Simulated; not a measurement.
# Be2C: what the settings do to the optical spectrum

Settings are changed, step by step, from a base run on Be2C. The cell comes from an older database entry, whose edges can differ from later determinations, mostly by under a per cent.

Main program and level: unnamed code; DFT, PBE, plane-wave PAW, default files, scalar-relativistic, independent-particle optical response without local fields.

This is a report of a sequence of runs, with most program output left out.

The database entry behind the starting cell differs from later determinations by our own check (0.1 to 0.3 % short, probably kX units), so it need not match the best structure at ambient conditions.

## Step 1: The starting structure

It takes space group Fm-3m (No. 225, cubic). Conventional cell: a = 4.330 Å, b = 4.330 Å, c = 4.330 Å, α = 90.00°, β = 90.00°, γ = 90.00°. C has 8 Be at 1.87 Å nearest. Be has 4 C at 1.87 Å nearest. Farther neighbours are not listed.

## Step 2: Spectrum

The spectrum is a sum over vertical transitions between filled and empty bands at the fixed density, so many empty bands are needed.

input.yaml reads:

```yaml
crystal:
  lattice:
    - [0.0, 2.165, 2.165]
    - [2.165, 0.0, 2.165]
    - [2.165, 2.165, 0.0]
  atoms:
    - { symbol: C, position: [0.0, 0.0, 0.0] }
    - { symbol: Be, position: [0.75, 0.75, 0.75] }
    - { symbol: Be, position: [0.25, 0.25, 0.25] }
kpoints:
  mp_grid: { grid: [9, 9, 9] }
scf:
  occupations: { method: fixed }
hamiltonian:
  xc: pbe
  pseudopotentials: { kind: paw }
output:
  optics:
    e_range: [0, 20]
    de: 0.05
    sigma: 0.1
    nscf_kmesh: { grid: [12, 12, 12] }
    bands: auto
```

Launch:

```bash
$ dft run input.yaml --threads 2 --pin off --max-ram 5120MiB --backend cpu --events-out ev --progress --plain --runs-dir out
```

The job ended after 6.7 s (2 threads of Arm Neoverse V1, shared host; peak memory 0.48 GiB).

Numbers from this step:

* electronic dielectric constant ε∞, mean over x, y and z (by symmetry where fewer were run): 7.245
* absorption onset, first axis (α over 10⁴ cm⁻¹, or the direct gap if that lies higher): 4.135 eV
* main peak of Im epsilon, first axis: 7.383 eV
* least direct gap on the mesh: 4.135 eV
* bands summed: 23
* spectra valid up to: 42.17 eV
* program's estimate of the k-sum error in Im epsilon: 0.09 %
* electrons in the f-sum: 7.421

Im ε, any direction against photon energy; read off at these points:

```tsv
photon energy (eV)	Im ε, any direction
3.50	0
4.00	0.0148
4.50	2.02
5.00	2.85
5.50	3.50
6.00	5.62
6.50	9.84
7.00	23.3
7.40	36.6
7.50	30.7
8.00	14.8
8.50	10.7
9.00	8.76
9.50	6.86
10.00	5.74
10.50	5.31
11.00	4.30
11.50	3.49
12.00	2.85
12.50	2.38
13.00	2.05
13.50	1.65
14.00	1.41
14.50	1.24
15.00	1.09
15.50	0.952
16.00	0.784
16.50	0.696
17.00	0.633
17.50	0.553
18.00	0.481
18.50	0.456
19.00	0.355
19.50	0.329
20.00	0.304
```

The Im ε, any direction has its highest peak at 7.4 eV. 

## Step 3: Norm-conserving files

Against step 2, at the same geometry, the potentials and the cutoff change.

Another family of potentials for the same physics.

This step: DFT, PBE, plane waves, norm-conserving files, scalar-relativistic, independent-particle optical response without local fields.

Changes to input.yaml since step 2:

```diff
@@ -15,3 +15,3 @@
   xc: pbe
-  pseudopotentials: { kind: paw }
+  pseudopotentials: { kind: nc }
 output:
```

The cutoff isn't typed and follows the default for these files.

Run time: 17 s. Hardware: 2 threads; peak memory 0.66 GiB; 33 s of CPU time.

This step gave:

* absorption onset, first axis (α over 10⁴ cm⁻¹, or the direct gap if that lies higher): 4.138 eV
* main peak of Im epsilon, first axis: 7.382 eV
* least direct gap on the mesh: 4.138 eV
* bands summed: 29
* spectra valid up to: 48.58 eV
* electrons in the f-sum: 9.022

The runs together. Im ε against photon energy; read off at these points:

```tsv
photon energy (eV)	base run	norm-conserving files
3.50	0	0
4.00	0.0148	0.0139
4.50	2.02	2.01
5.00	2.85	2.84
5.50	3.50	3.49
6.00	5.62	5.64
6.50	9.84	9.84
7.00	23.3	23.3
7.40	36.6	36.5
7.50	30.7	30.6
8.00	14.8	14.7
8.50	10.7	10.7
9.00	8.76	8.75
9.50	6.86	6.85
10.00	5.74	5.73
10.50	5.31	5.31
11.00	4.30	4.30
11.50	3.49	3.49
12.00	2.85	2.84
12.50	2.38	2.37
13.00	2.05	2.04
13.50	1.65	1.65
14.00	1.41	1.40
14.50	1.24	1.23
15.00	1.09	1.09
15.50	0.952	0.950
16.00	0.784	0.780
16.50	0.696	0.692
17.00	0.633	0.630
17.50	0.553	0.550
18.00	0.481	0.479
18.50	0.456	0.454
19.00	0.355	0.355
19.50	0.329	0.327
20.00	0.304	0.303
```

ε∞ stays at 7.25, the least direct gap stays at 4.14 eV, the onset stays at 4.14 eV and the main peak stays at 7.38 eV, at 2.5 times the base run's time.

## Step 4: Strain, x +2.0 %

Deforming the cell changes overlaps and with them gaps and oscillator strengths.

This step: DFT, PBE, plane-wave PAW, default files, scalar-relativistic, independent-particle optical response without local fields.

input.yaml, the sections that differ from step 3:

```yaml
crystal:
  lattice:
    - [0.0, 2.165, 2.165]
    - [2.2083, 0.0, 2.165]
    - [2.2083, 2.165, 0.0]
  atoms:
    - { symbol: C, position: [0.0, 0.0, 0.0] }
    - { symbol: Be, position: [0.75, 0.75, 0.75] }
    - { symbol: Be, position: [0.25, 0.25, 0.25] }
hamiltonian:
  xc: pbe
  pseudopotentials: { kind: paw }
# kpoints, scf, output: as in step 3
```

Run time: 23 s. Hardware: 2 threads; peak memory 0.56 GiB.

Read-outs, printed or worked out from the files:

- electronic dielectric constant ε∞, mean over x, y and z (by symmetry where fewer were run): 7.307
- absorption onset, first axis (α over 10⁴ cm⁻¹, or the direct gap if that lies higher): 3.947 eV
- main peak of Im epsilon, first axis: 7.241 eV
- least direct gap on the mesh: 3.947 eV
- bands summed: 23
- spectra valid up to: 41.38 eV
- program's estimate of the k-sum error in Im epsilon: 0.08 %
- electrons in the f-sum: 7.404

The atoms keep their fractional positions in the strained cell; they aren't relaxed.

ε∞ goes from 7.25 to 7.31, the least direct gap goes from 4.14 to 3.95 eV, the onset goes from 4.14 to 3.95 eV and the main peak goes from 7.38 to 7.24 eV, at 3.5 times the base run's time.

## Step 5: Sum at the mesh points, 12×12×12

Without k·p interpolation the sum runs over the mesh points alone, as most programs do it; it is cheaper and noisier.

Changes to input.yaml since step 4:

```diff
@@ -3,4 +3,4 @@
     - [0.0, 2.165, 2.165]
-    - [2.2083, 0.0, 2.165]
-    - [2.2083, 2.165, 0.0]
+    - [2.165, 0.0, 2.165]
+    - [2.165, 2.165, 0.0]
   atoms:
@@ -22,2 +22,3 @@
     nscf_kmesh: { grid: [12, 12, 12] }
+    kdotp_interpolation: "off"
     bands: auto
```

It took 2.4 s on 2 threads; peak memory 0.22 GiB.

Read-outs, printed or worked out from the files:

```
electronic dielectric constant ε∞, mean over x, y and z (by symmetry where fewer were run) : 7.248
least direct gap on the mesh                                                               : 4.135 eV
spectra valid up to                                                                        : 42.62 eV
electrons in the f-sum                                                                     : 7.420
```

The sum runs over mesh points 0.21 Å⁻¹ apart with no interpolation, so peaks are partly noise of the mesh and static values carry its error.

The Im ε has structure finer than the step of the table below, so its rows give means over 0.5 eV, whole bins alone (the curve runs from 0 to 20 eV). Peaks (eV: height): base run 7.40: 36.6; sum at the mesh points, 12×12×12 5.80: 8.77, 7.30: 39.4, 7.75: 20.4, 8.20: 29.4, 9.25: 8.30, 9.95: 8.05, 11.30: 8.03.

The runs together. Table of Im ε by photon energy; means over each step:

```tsv
photon energy (eV)	base run	sum at the mesh points, 12×12×12
3.5	0	0
4.0	0.219	0.520
4.5	1.96	1.97
5.0	2.84	2.37
5.5	3.51	3.67
6.0	5.58	5.36
6.5	10.3	9.58
7.0	23.1	26.9
7.5	29.0	21.5
8.0	15.1	19.9
8.5	10.8	14.0
9.0	8.74	5.63
9.5	6.89	5.67
10.0	5.75	5.90
10.5	5.20	5.96
11.0	4.33	4.47
11.5	3.50	4.26
12.0	2.84	2.13
12.5	2.39	2.38
13.0	2.04	1.51
13.5	1.66	2.01
14.0	1.41	1.74
14.5	1.24	1.04
15.0	1.10	1.14
15.5	0.951	1.09
16.0	0.786	0.600
16.5	0.699	0.740
17.0	0.634	0.502
17.5	0.552	0.593
18.0	0.484	0.627
18.5	0.452	0.433
19.0	0.367	0.280
19.5	0.328	0.329
```

ε∞ stays at 7.25 and the least direct gap stays at 4.14 eV, in 37 % of the base run's time.

## Step 6: Sum at the mesh points, shifted, 12×12×12

How good is the plain sum over mesh points?

Changes to input.yaml since step 5:

```diff
@@ -21,3 +21,3 @@
     sigma: 0.1
-    nscf_kmesh: { grid: [12, 12, 12] }
+    nscf_kmesh: { grid: [12, 12, 12], shift: [0.5, 0.5, 0.5] }
     kdotp_interpolation: "off"
```

Run time: 4.3 s. Hardware: 2 threads; peak memory 0.26 GiB.

This step gave:

- electronic dielectric constant ε∞, mean over x, y and z (by symmetry where fewer were run): 7.245
- least direct gap on the mesh: 4.281 eV
- spectra valid up to: 42.57 eV
- electrons in the f-sum: 7.421

The sum runs over mesh points 0.21 Å⁻¹ apart with no interpolation, so peaks are partly noise of the mesh and static values carry its error.

The runs together. The Im ε by photon energy; read off at these points:

```tsv
photon energy (eV)	base run	sum at the mesh points, shifted, 12×12×12
3.50	0	0
4.00	0.0148	5.8e-4
4.50	2.02	2.00
5.00	2.85	3.07
5.50	3.50	3.24
6.00	5.62	4.20
6.50	9.84	12.2
7.00	23.3	21.5
7.35	36.1	36.0
7.40	36.6	35.0
7.50	30.7	31.3
8.00	14.8	16.7
8.50	10.7	10.3
9.00	8.76	9.30
9.50	6.86	7.57
10.00	5.74	5.07
10.50	5.31	5.13
11.00	4.30	4.49
11.50	3.49	3.08
12.00	2.85	2.75
12.50	2.38	1.92
13.00	2.05	1.93
13.50	1.65	1.48
14.00	1.41	1.83
14.50	1.24	1.22
15.00	1.09	1.10
15.50	0.952	1.07
16.00	0.784	0.677
16.50	0.696	0.711
17.00	0.633	0.582
17.50	0.553	0.519
18.00	0.481	0.625
18.50	0.456	0.313
19.00	0.355	0.384
19.50	0.329	0.318
20.00	0.304	0.252
```

ε∞ stays at 7.25 and the least direct gap goes from 4.14 to 4.28 eV, in 65 % of the base run's time.

## Step 7: Spin-orbit coupling

Does spin-orbit coupling matter here? It needs spinor wave functions, so it costs several times more.

This step: DFT, PBE, plane-wave PAW, default files, with spin-orbit coupling, independent-particle optical response without local fields.

input.yaml, the sections that differ from step 6:

```yaml
hamiltonian:
  xc: pbe
  pseudopotentials: { kind: paw_fr }
magnetization:
  noncollinear: true
  spin_orbit: true
output:
  optics:
    e_range: [0, 15]
    de: 0.05
    sigma: 0.1
    nscf_kmesh: { grid: [12, 12, 12] }
    bands: { spectra_wanted_up_to: 15 }
# crystal, kpoints, scf: as in step 6
```

The job ended after 26 s (2 threads; peak memory 0.59 GiB; 52 s of CPU time).

Numbers from this step:

| Item | Value |
| --- | --- |
| absorption onset, first axis (α over 10⁴ cm⁻¹, or the direct gap if that lies higher) | 4.131 eV |
| main peak of Im epsilon, first axis | 7.383 eV |
| least direct gap on the mesh | 4.131 eV |
| bands summed | 27 |
| spectra valid up to | 19.03 eV |
| program's estimate of the k-sum error in Im epsilon | 0.09 % |
| electrons in the f-sum | 6.908 |

The runs together. Table of Im ε by photon energy; read off at these points:

```tsv
photon energy (eV)	base run	spin-orbit coupling
3.0	0	0
4.0	0.0148	0.0150
5.0	2.85	2.85
6.0	5.62	5.62
7.0	23.3	23.3
7.4	36.6	36.6
8.0	14.8	14.8
9.0	8.76	8.76
10.0	5.74	5.74
11.0	4.30	4.30
12.0	2.85	2.85
13.0	2.05	2.05
14.0	1.41	1.41
15.0	1.09	1.09
16.0	0.784	-
17.0	0.633	-
18.0	0.481	-
19.0	0.355	-
20.0	0.304	-
```

ε∞ stays at 7.25, the least direct gap hardly moves (4.135 to 4.131 eV), the onset hardly moves (4.135 to 4.131 eV) and the main peak stays at 7.38 eV, at 3.9 times the base run's time.

## Step 8: Runs side by side

Times are for 2 threads of Arm Neoverse V1, shared host. The runs compared:

```tsv
no.	run	least direct gap on the mesh (eV)	electronic dielectric constant ε∞, mean over x, y and z (by symmetry where fewer were run)	time	memory (GiB)
1	spectrum	4.135	7.245	6.7 s	0.48
2	norm-conserving files	4.138	7.245	17 s	0.66
3	strain, x +2.0 %	3.947	7.307	23 s	0.56
4	sum at the mesh points, 12×12×12 (k not converged)	4.135	7.248	2.4 s	0.22
5	sum at the mesh points, shifted, 12×12×12 (k not converged)	4.281	7.245	4.3 s	0.26
6	spin-orbit coupling	4.131	7.245	26 s	0.59
```

## Step 9: Summary of results

```
electronic dielectric constant ε∞, mean over x, y and z (by symmetry where fewer were run) (independent particles) : 7.25
absorption onset, first axis (α over 10⁴ cm⁻¹, or the direct gap if that lies higher)                              : 4.14 eV
main peak of Im epsilon, first axis                                                                                : 7.38 eV
```

ε∞ changes by under 1 % in “strain, x +2.0 %”, “sum at the mesh points, 12×12×12”, “norm-conserving files” and “spin-orbit coupling”. Lines 0.1 eV wide carry a tail of absorption under the direct gap, past the threshold already at 4.08 eV. Across the runs of step 8 the least direct gap on the mesh runs from 3.95 eV (strain, x +2.0 %) to 4.28 eV (sum at the mesh points, shifted, 12×12×12 (k not converged)), while the wall time spans a factor of 11. Excitons and phonon-assisted transitions are missing, and so are local fields; PBE gaps are as a rule too small, which pulls the onset down and ε∞ up. In the base run ε includes the program's bounded estimate of what the bands above those summed add. Besides steps told in other documents, this task had 1 step that ran out of time; those not told in a step above aren't shown.

[Logs are printed without paths, hosts, clocks, repeated set-up lines and the standing remarks that a program may print on its own settings, such as how far it seeks lower states.]

[Hosts, paths, dates, database ids (printed as entryN), source tags and the programs' standing remarks are cut or masked in the printed files.]
